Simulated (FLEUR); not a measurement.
# Collinear magnetic orders of FeSb with FLEUR, part 2 of 4

Wanted: the moments of FeSb and the energy of each order that was tried.

FLEUR MaX-R8.1; PBE; all-electron FLAPW, Dirac cores, scalar-relativistic bands.

So far, largest spin moment in the muffin-tin sphere (μB): step 2 (start 1: ferro ++) 1.64.

The database entry behind the starting cell differs from later determinations by our own check (0.1 to 0.3 % short, probably kX units), so it need not match the best structure at ambient conditions.

## (4) Order 3, typed as antiferro q=(0,1/2,1/2) +-+-

Reversing part of the moments tests the sign of the couplings between them.

The cell is doubled to 8 atoms to hold this order. Its mesh is not equivalent to the first one. The k list default-1 (kpts.xml, not shown) is a Γ-centred 10×10×10 mesh.

Input file inp.xml:

```
<?xml version="1.0" encoding="UTF-8" standalone="no"?>
<fleurInput fleurInputVersion="0.39">
   <comment>
      FeSb
   </comment>
   <calculationSetup>
      <cutoffs Kmax="3.6" Gmax="10.8" GmaxXC="10.8" numbands="0"/>
      <scfLoop itmax="90" minDistance="0.00002" maxIterBroyd="15" imix="Anderson" alpha="0.05" precondParam="0.0" spinf="2.0" sdNocoIR="T"/>
      <coreElectrons ctail="T" frcor="F" kcrel="0" coretail_lmax="0"/>
      <xcFunctional name="pbe" relativisticCorrections="F"/>
      <magnetism jspins="2"/>
      <soc l_soc="F" theta="0.0" phi="0.0" spav="F"/>
      <expertModes spex="0" secvar="F"/>
      <geometryOptimization l_f="F" forcealpha="1.0" forcemix="BFGS" epsdisp="0.00001" epsforce="0.00001"/>
      <ldaU l_linMix="F" mixParam="0.05" spinf="1.0"/>
   </calculationSetup>
   <cell>
      <bzIntegration valenceElectrons="124.0" mode="hist" fermiSmearingEnergy="0.00367493">
         <kPointListSelection listName="default-1"/>
         <xi:include xmlns:xi="http://www.w3.org/2001/XInclude" href="kpts.xml"> </xi:include>
      </bzIntegration>
      <xi:include xmlns:xi="http://www.w3.org/2001/XInclude" href="sym.xml"> </xi:include>
      <bulkLattice scale="1.0">
         <bravaisMatrix>
            <row-1>    7.6722880658759989     0.0000000000000000     0.0000000000000000</row-1>
            <row-2>   -7.6722880658759989    13.2887927405345430     0.0000000000000000</row-2>
            <row-3>   -3.8361440329379994     6.6443963702672715     9.6942950191980000</row-3>
         </bravaisMatrix>
      </bulkLattice>
   </cell>
   <atomSpecies>
      <species name="Iron (Fe) 2.800" element="Fe" atomicNumber="26">
         <mtSphere radius="2.36" gridPoints="781" logIncrement="0.016"/>
         <atomicCutoffs lmax="8" lnonsphr="6"/>
         <electronConfig flipSpins="F">
            <coreConfig>(1s1/2) (2s1/2) (2p1/2) (2p3/2)</coreConfig>
            <valenceConfig>(3s1/2) (3p1/2) (3p3/2) (4s1/2) (3d3/2) (3d5/2)</valenceConfig>
            <stateOccupation state="(3d3/2)" spinUp="1.4" spinDown="1.0"/>
            <stateOccupation state="(3d5/2)" spinUp="3.0" spinDown="0.6"/>
         </electronConfig>
         <energyParameters s="4" p="4" d="3" f="4"/>
         <lo type="SCLO" l="0" n="3" eDeriv="0"/>
         <lo type="SCLO" l="1" n="3" eDeriv="0"/>
      </species>
      <species name="Iron (Fe) -2.800" element="Fe" atomicNumber="26">
         <mtSphere radius="2.36" gridPoints="781" logIncrement="0.016"/>
         <atomicCutoffs lmax="8" lnonsphr="6"/>
         <electronConfig flipSpins="F">
            <coreConfig>(1s1/2) (2s1/2) (2p1/2) (2p3/2)</coreConfig>
            <valenceConfig>(3s1/2) (3p1/2) (3p3/2) (4s1/2) (3d3/2) (3d5/2)</valenceConfig>
            <stateOccupation state="(3d3/2)" spinUp="1.0" spinDown="1.4"/>
            <stateOccupation state="(3d5/2)" spinUp="0.6" spinDown="3.0"/>
         </electronConfig>
         <energyParameters s="4" p="4" d="3" f="4"/>
         <lo type="SCLO" l="0" n="3" eDeriv="0"/>
         <lo type="SCLO" l="1" n="3" eDeriv="0"/>
      </species>
      <species name="Antimony (Sb)" element="Sb" atomicNumber="51">
         <mtSphere radius="2.56" gridPoints="847" logIncrement="0.015"/>
         <atomicCutoffs lmax="10" lnonsphr="8"/>
         <electronConfig flipSpins="F">
            <coreConfig>(1s1/2) (2s1/2) (2p1/2) (2p3/2) (3s1/2) (3p1/2) (3p3/2) (4s1/2) (3d3/2) (3d5/2) (4p1/2) (4p3/2)</coreConfig>
            <valenceConfig>(5s1/2) (4d3/2) (4d5/2) (5p1/2) (5p3/2)</valenceConfig>
            <stateOccupation state="(5p1/2)" spinUp="0.500000" spinDown="0.500000"/>
            <stateOccupation state="(5p3/2)" spinUp="1.000000" spinDown="1.000000"/>
         </electronConfig>
         <energyParameters s="5" p="5" d="5" f="4"/>
         <lo type="SCLO" l="2" n="4" eDeriv="0"/>
      </species>
   </atomSpecies>
   <atomGroups>
      <atomGroup species="Iron (Fe) 2.800">
         <relPos label="                   1">.0000000000 .0000000000 .0000000000</relPos>
         <relPos label="                   3">.0000000000 -1.000/4.000 1.000/2.000</relPos>
         <force calculate="T" relaxXYZ="TTT"/>
      </atomGroup>
      <atomGroup species="Iron (Fe) -2.800">
         <relPos label="                   2">.0000000000 1.000/2.000 .0000000000</relPos>
         <relPos label="                   4">.0000000000 1.000/4.000 1.000/2.000</relPos>
         <force calculate="T" relaxXYZ="TTT"/>
      </atomGroup>
      <atomGroup species="Antimony (Sb)">
         <relPos label="                   5">1.000/3.000 5.000/24.000 1.000/4.000</relPos>
         <force calculate="T" relaxXYZ="TTT"/>
      </atomGroup>
      <atomGroup species="Antimony (Sb)">
         <relPos label="                   6">1.000/3.000 -7.000/24.000 1.000/4.000</relPos>
         <force calculate="T" relaxXYZ="TTT"/>
      </atomGroup>
      <atomGroup species="Antimony (Sb)">
         <relPos label="                   7">-1.000/3.000 -5.000/24.000 -1.000/4.000</relPos>
         <relPos label="                   8">-1.000/3.000 7.000/24.000 -1.000/4.000</relPos>
         <force calculate="T" relaxXYZ="TTT"/>
      </atomGroup>
   </atomGroups>
   <output dos="F" band="F" slice="F">
      <bandDOS minEnergy="-.5*Htr" maxEnergy="0.5*Htr" sigma="0.015" storeEVData="T"/>
      <plotting iplot="0" polar="F">
         <plot TwoD="T" vec1="  1.0  0.0  0.0" vec2="  0.0  1.0  0.0" vec3="  0.0  0.0  1.0" zero="  0.0  0.0  0.0" file="plot"/>
      </plotting>
      <moessbauerParams electricFieldGradient="F" isomerShift="F" coreHyperfine="F" valenceHyperfine="F"/>
   </output>
</fleurInput>
```

Input file crystal.txt:

```
FeSb
&input film=F cartesian=F /
4.06000000000  0.00000000000  0.00000000000
-4.06000000000  7.03212627880  0.00000000000
-2.03000000000  3.51606313940  5.13000000000
1.8897261246
1.0 1.0 1.0

8
26 0.00000000000  0.00000000000  0.00000000000 : 2.800
26 0.00000000000  0.50000000000  0.00000000000 : -2.800
26 0.00000000000  0.75000000000  0.50000000000 : 2.800
26 0.00000000000  0.25000000000  0.50000000000 : -2.800
51 0.33333333330  0.20833333330  0.25000000000
51 0.33333333330  0.70833333330  0.25000000000
51 0.66666666660  0.79166666660  0.75000000000
51 0.66666666660  0.29166666660  0.75000000000

&kpt div1=10 div2=10 div3=10 gamma=T /
```

Started as:

```console
$ OMP_NUM_THREADS=1 inpgen -f crystal.txt > inpgen.log  # inp.xml is then edited as shown
$ OMP_NUM_THREADS=1 mpirun -n 8 fleur_MPI > fleur.log
```

Output:

```text
[banner, memory and clock lines left out]
Welcome to FLEUR        (www.flapw.de)
      MaX-Release 8.1          (www.max-centre.eu)

 ========== k-point set info ==========
 Selected k-point list: default-1
 k-point list type: mesh
 0 x 0 x 0
 Number of k points: 288

 [... set-up left out ...]
 Iteration:     1   Distance:      17.51658924 me/bohr^3
 Iteration:     2   Distance:      13.72643169 me/bohr^3
 Iteration:     3   Distance:       9.61937671 me/bohr^3
 Iteration:     4   Distance:       6.25342890 me/bohr^3
 Iteration:     5   Distance:       3.31622034 me/bohr^3
[...]
<sumOfEigenvalues value="   -18625.7340214414">
               <coreElectrons value="-18546.6083540423"/>
               <valenceElectrons value="-79.1256673990"/>
            </sumOfEigenvalues>
         [... left out ...]
            <freeEnergy value="-31025.7713646681"/>
            <extrapolationTo0K value="-31025.7663509307"/>
         </totalEnergy>
         <densityConvergence units="me/bohr^3">
            <chargeDensity spin="1" distance="0.1632504070"/>
            <chargeDensity spin="2" distance="0.1632710366"/>
            <overallChargeDensity distance="0.1647014831"/>
            <spinDensity distance="0.2819391336"/>
         </densityConvergence>
      </iteration>
```

Elapsed: 14 min, on 8 MPI ranks of Intel Xeon 6975P-C (Granite Rapids), shared host; peak memory 2.4 GiB.

The run was cut off at its time limit.

After 12 cycles the density distance stands at 0.28 me/bohr³, above the threshold of 2e-05.

## (5) Run 4 (antiferro q=(0,1/2,0) +-+-)

Reversing part of the moments tests the sign of the couplings between them.

This order needs a doubled cell of 8 atoms. The mesh is halved along the doubled vector, so that both cells sample the same points. The k list default-1 (kpts.xml, not shown) is a Γ-centred 10×5×8 mesh.

inp.xml, as its differences from that of step 4:

```diff
@@ -26,3 +26,3 @@
             <row-2>   -7.6722880658759989    13.2887927405345430     0.0000000000000000</row-2>
-            <row-3>   -3.8361440329379994     6.6443963702672715     9.6942950191980000</row-3>
+            <row-3>    0.0000000000000000     0.0000000000000000     9.6942950191980000</row-3>
          </bravaisMatrix>
@@ -73,3 +73,3 @@
          <relPos label="                   1">.0000000000 .0000000000 .0000000000</relPos>
-         <relPos label="                   3">.0000000000 -1.000/4.000 1.000/2.000</relPos>
+         <relPos label="                   3">.0000000000 .0000000000 1.000/2.000</relPos>
          <force calculate="T" relaxXYZ="TTT"/>
@@ -78,3 +78,3 @@
          <relPos label="                   2">.0000000000 1.000/2.000 .0000000000</relPos>
-         <relPos label="                   4">.0000000000 1.000/4.000 1.000/2.000</relPos>
+         <relPos label="                   4">.0000000000 1.000/2.000 1.000/2.000</relPos>
          <force calculate="T" relaxXYZ="TTT"/>
@@ -82,3 +82,4 @@
       <atomGroup species="Antimony (Sb)">
-         <relPos label="                   5">1.000/3.000 5.000/24.000 1.000/4.000</relPos>
+         <relPos label="                   5">1.000/3.000 1.000/3.000 1.000/4.000</relPos>
+         <relPos label="                   8">-1.000/3.000 -1.000/3.000 -1.000/4.000</relPos>
          <force calculate="T" relaxXYZ="TTT"/>
@@ -86,8 +87,4 @@
       <atomGroup species="Antimony (Sb)">
-         <relPos label="                   6">1.000/3.000 -7.000/24.000 1.000/4.000</relPos>
-         <force calculate="T" relaxXYZ="TTT"/>
-      </atomGroup>
-      <atomGroup species="Antimony (Sb)">
-         <relPos label="                   7">-1.000/3.000 -5.000/24.000 -1.000/4.000</relPos>
-         <relPos label="                   8">-1.000/3.000 7.000/24.000 -1.000/4.000</relPos>
+         <relPos label="                   6">1.000/3.000 -1.000/6.000 1.000/4.000</relPos>
+         <relPos label="                   7">-1.000/3.000 1.000/6.000 -1.000/4.000</relPos>
          <force calculate="T" relaxXYZ="TTT"/>
```

Input file crystal.txt:

```
FeSb
&input film=F cartesian=F /
4.06000000000  0.00000000000  0.00000000000
-4.06000000000  7.03212627880  0.00000000000
0.00000000000  0.00000000000  5.13000000000
1.8897261246
1.0 1.0 1.0

8
26 0.00000000000  0.00000000000  0.00000000000 : 2.800
26 0.00000000000  0.50000000000  0.00000000000 : -2.800
26 0.00000000000  0.00000000000  0.50000000000 : 2.800
26 0.00000000000  0.50000000000  0.50000000000 : -2.800
51 0.33333333340  0.33333333340  0.25000000000
51 0.33333333335  0.83333333335  0.25000000000
51 0.66666666665  0.16666666665  0.75000000000
51 0.66666666660  0.66666666660  0.75000000000

&kpt div1=10 div2=5 div3=8 gamma=T /
```

Output:

```text
[banner, memory and clock lines left out]
Welcome to FLEUR        (www.flapw.de)
      MaX-Release 8.1          (www.max-centre.eu)

 ========== k-point set info ==========
 Selected k-point list: default-1
 k-point list type: mesh
 0 x 0 x 0
 Number of k points: 136

 [... set-up left out ...]
 Iteration:     1   Distance:      17.45897426 me/bohr^3
 Iteration:     2   Distance:      13.28011947 me/bohr^3
 Iteration:     3   Distance:       9.28956484 me/bohr^3
 Iteration:     4   Distance:       6.26967674 me/bohr^3
 Iteration:     5   Distance:       3.10226625 me/bohr^3
[...]
<sumOfEigenvalues value="   -18625.8693149278">
               <coreElectrons value="-18546.7088391447"/>
               <valenceElectrons value="-79.1604757832"/>
            </sumOfEigenvalues>
         [... left out ...]
            <freeEnergy value="-31025.7829383477"/>
            <extrapolationTo0K value="-31025.7783336035"/>
         </totalEnergy>
         <densityConvergence units="me/bohr^3">
            <chargeDensity spin="1" distance="0.0000097673"/>
            <chargeDensity spin="2" distance="0.0000089654"/>
            <overallChargeDensity distance="0.0000114857"/>
            <spinDensity distance="0.0000148201"/>
         </densityConvergence>
      </iteration>
```

Wall time 9 min (8 MPI ranks); peak memory 1.4 GiB; 72 min of CPU time.

This step gave:

| Item | Value |
| --- | --- |
| free energy | -844254.5631 eV |
| program's band gap on this mesh (in a metal only a level spacing) | 0.007626 eV |
| magnetization | 0 μB |
| final state | antiferromagnetic |
| largest moment | 1.839 μB |

It lies 47.2 meV a seeded atom under the first start, and its largest moment is 1.84 μB against 1.64 μB.

## (6) Run 5 (antiferro +-)

Reversing part of the moments tests the sign of the couplings between them.

The k list default-1 (kpts.xml, not shown) is a Γ-centred 10×10×8 mesh.

inp.xml, as its differences from that of step 5:

```diff
@@ -17,3 +17,3 @@
    <cell>
-      <bzIntegration valenceElectrons="124.0" mode="hist" fermiSmearingEnergy="0.00367493">
+      <bzIntegration valenceElectrons="62.0" mode="hist" fermiSmearingEnergy="0.00367493">
          <kPointListSelection listName="default-1"/>
@@ -24,4 +24,4 @@
          <bravaisMatrix>
-            <row-1>    7.6722880658759989     0.0000000000000000     0.0000000000000000</row-1>
-            <row-2>   -7.6722880658759989    13.2887927405345430     0.0000000000000000</row-2>
+            <row-1>    7.6722880659137935     0.0000000000000000     0.0000000000000000</row-1>
+            <row-2>   -3.8361440329568968     6.6443963702294768     0.0000000000000000</row-2>
             <row-3>    0.0000000000000000     0.0000000000000000     9.6942950191980000</row-3>
@@ -73,3 +73,2 @@
          <relPos label="                   1">.0000000000 .0000000000 .0000000000</relPos>
-         <relPos label="                   3">.0000000000 .0000000000 1.000/2.000</relPos>
          <force calculate="T" relaxXYZ="TTT"/>
@@ -77,4 +76,3 @@
       <atomGroup species="Iron (Fe) -2.800">
-         <relPos label="                   2">.0000000000 1.000/2.000 .0000000000</relPos>
-         <relPos label="                   4">.0000000000 1.000/2.000 1.000/2.000</relPos>
+         <relPos label="                   2">.0000000000 .0000000000 1.000/2.000</relPos>
          <force calculate="T" relaxXYZ="TTT"/>
@@ -82,9 +80,4 @@
       <atomGroup species="Antimony (Sb)">
-         <relPos label="                   5">1.000/3.000 1.000/3.000 1.000/4.000</relPos>
-         <relPos label="                   8">-1.000/3.000 -1.000/3.000 -1.000/4.000</relPos>
-         <force calculate="T" relaxXYZ="TTT"/>
-      </atomGroup>
-      <atomGroup species="Antimony (Sb)">
-         <relPos label="                   6">1.000/3.000 -1.000/6.000 1.000/4.000</relPos>
-         <relPos label="                   7">-1.000/3.000 1.000/6.000 -1.000/4.000</relPos>
+         <relPos label="                   3">1.000/3.000 -1.000/3.000 1.000/4.000</relPos>
+         <relPos label="                   4">-1.000/3.000 1.000/3.000 -1.000/4.000</relPos>
          <force calculate="T" relaxXYZ="TTT"/>
```

Input file crystal.txt:

```
FeSb
&input film=F cartesian=F /
4.06000000002  0.00000000000  0.00000000000
-2.03000000001  3.51606313938  0.00000000000
0.00000000000  0.00000000000  5.13000000000
1.8897261246
1.0 1.0 1.0

4
26 0.00000000000  0.00000000000  0.00000000000 : 2.800
26 0.00000000000  0.00000000000  0.50000000000 : -2.800
51 0.33333333333  0.66666666667  0.25000000000
51 0.66666666667  0.33333333333  0.75000000000

&kpt div1=10 div2=10 div3=8 gamma=T /
```

Output:

```text
[banner, memory and clock lines left out]
Welcome to FLEUR        (www.flapw.de)
      MaX-Release 8.1          (www.max-centre.eu)

 ========== k-point set info ==========
 Selected k-point list: default-1
 k-point list type: mesh
 0 x 0 x 0
 Number of k points: 96

 [... set-up left out ...]
 Iteration:     1   Distance:      19.12102855 me/bohr^3
 Iteration:     2   Distance:      15.24222720 me/bohr^3
 Iteration:     3   Distance:      10.96930285 me/bohr^3
 Iteration:     4   Distance:       8.29739525 me/bohr^3
 Iteration:     5   Distance:       5.74005577 me/bohr^3
[...]
<sumOfEigenvalues value="    -9312.9960760547">
               <coreElectrons value="-9273.4799157570"/>
               <valenceElectrons value="-39.5161602977"/>
            </sumOfEigenvalues>
         [... left out ...]
            <freeEnergy value="-15512.8769836339"/>
            <extrapolationTo0K value="-15512.8731205544"/>
         </totalEnergy>
         <densityConvergence units="me/bohr^3">
            <chargeDensity spin="1" distance="0.0000098211"/>
            <chargeDensity spin="2" distance="0.0000126540"/>
            <overallChargeDensity distance="0.0000107096"/>
            <spinDensity distance="0.0000199614"/>
         </densityConvergence>
      </iteration>
```

Run time: 1.9 min. Hardware: 8 MPI ranks; peak memory 0.68 GiB.

Numbers from this step:

```yaml
free_energy: -422126.8874 eV
program_s_band_gap_on_this_mesh_in_a_metal_only_a_level_spacing: 2.88e-4 eV
magnetization: 0 μB
final_state: antiferromagnetic
largest_moment: 1.171 μB
```

It lies 150 meV a seeded atom over the first start, and its largest moment is 1.17 μB against 1.64 μB.

(Continued in part 3 of 4.)

[Logs and program files are shortened in this print: banners, set-up blocks, solver, clock and traceback lines can be left out without a mark of their own.]

[Logs are printed without paths, hosts, clocks, repeated set-up lines and the standing remarks that a program may print on its own settings, such as how far it seeks lower states.]

[Hosts, paths, dates, database ids (printed as entryN), source tags and the programs' standing remarks are cut or masked in the printed files.]

[Where a cell is said to come from a database of computed structures, the database is the Materials Project.]
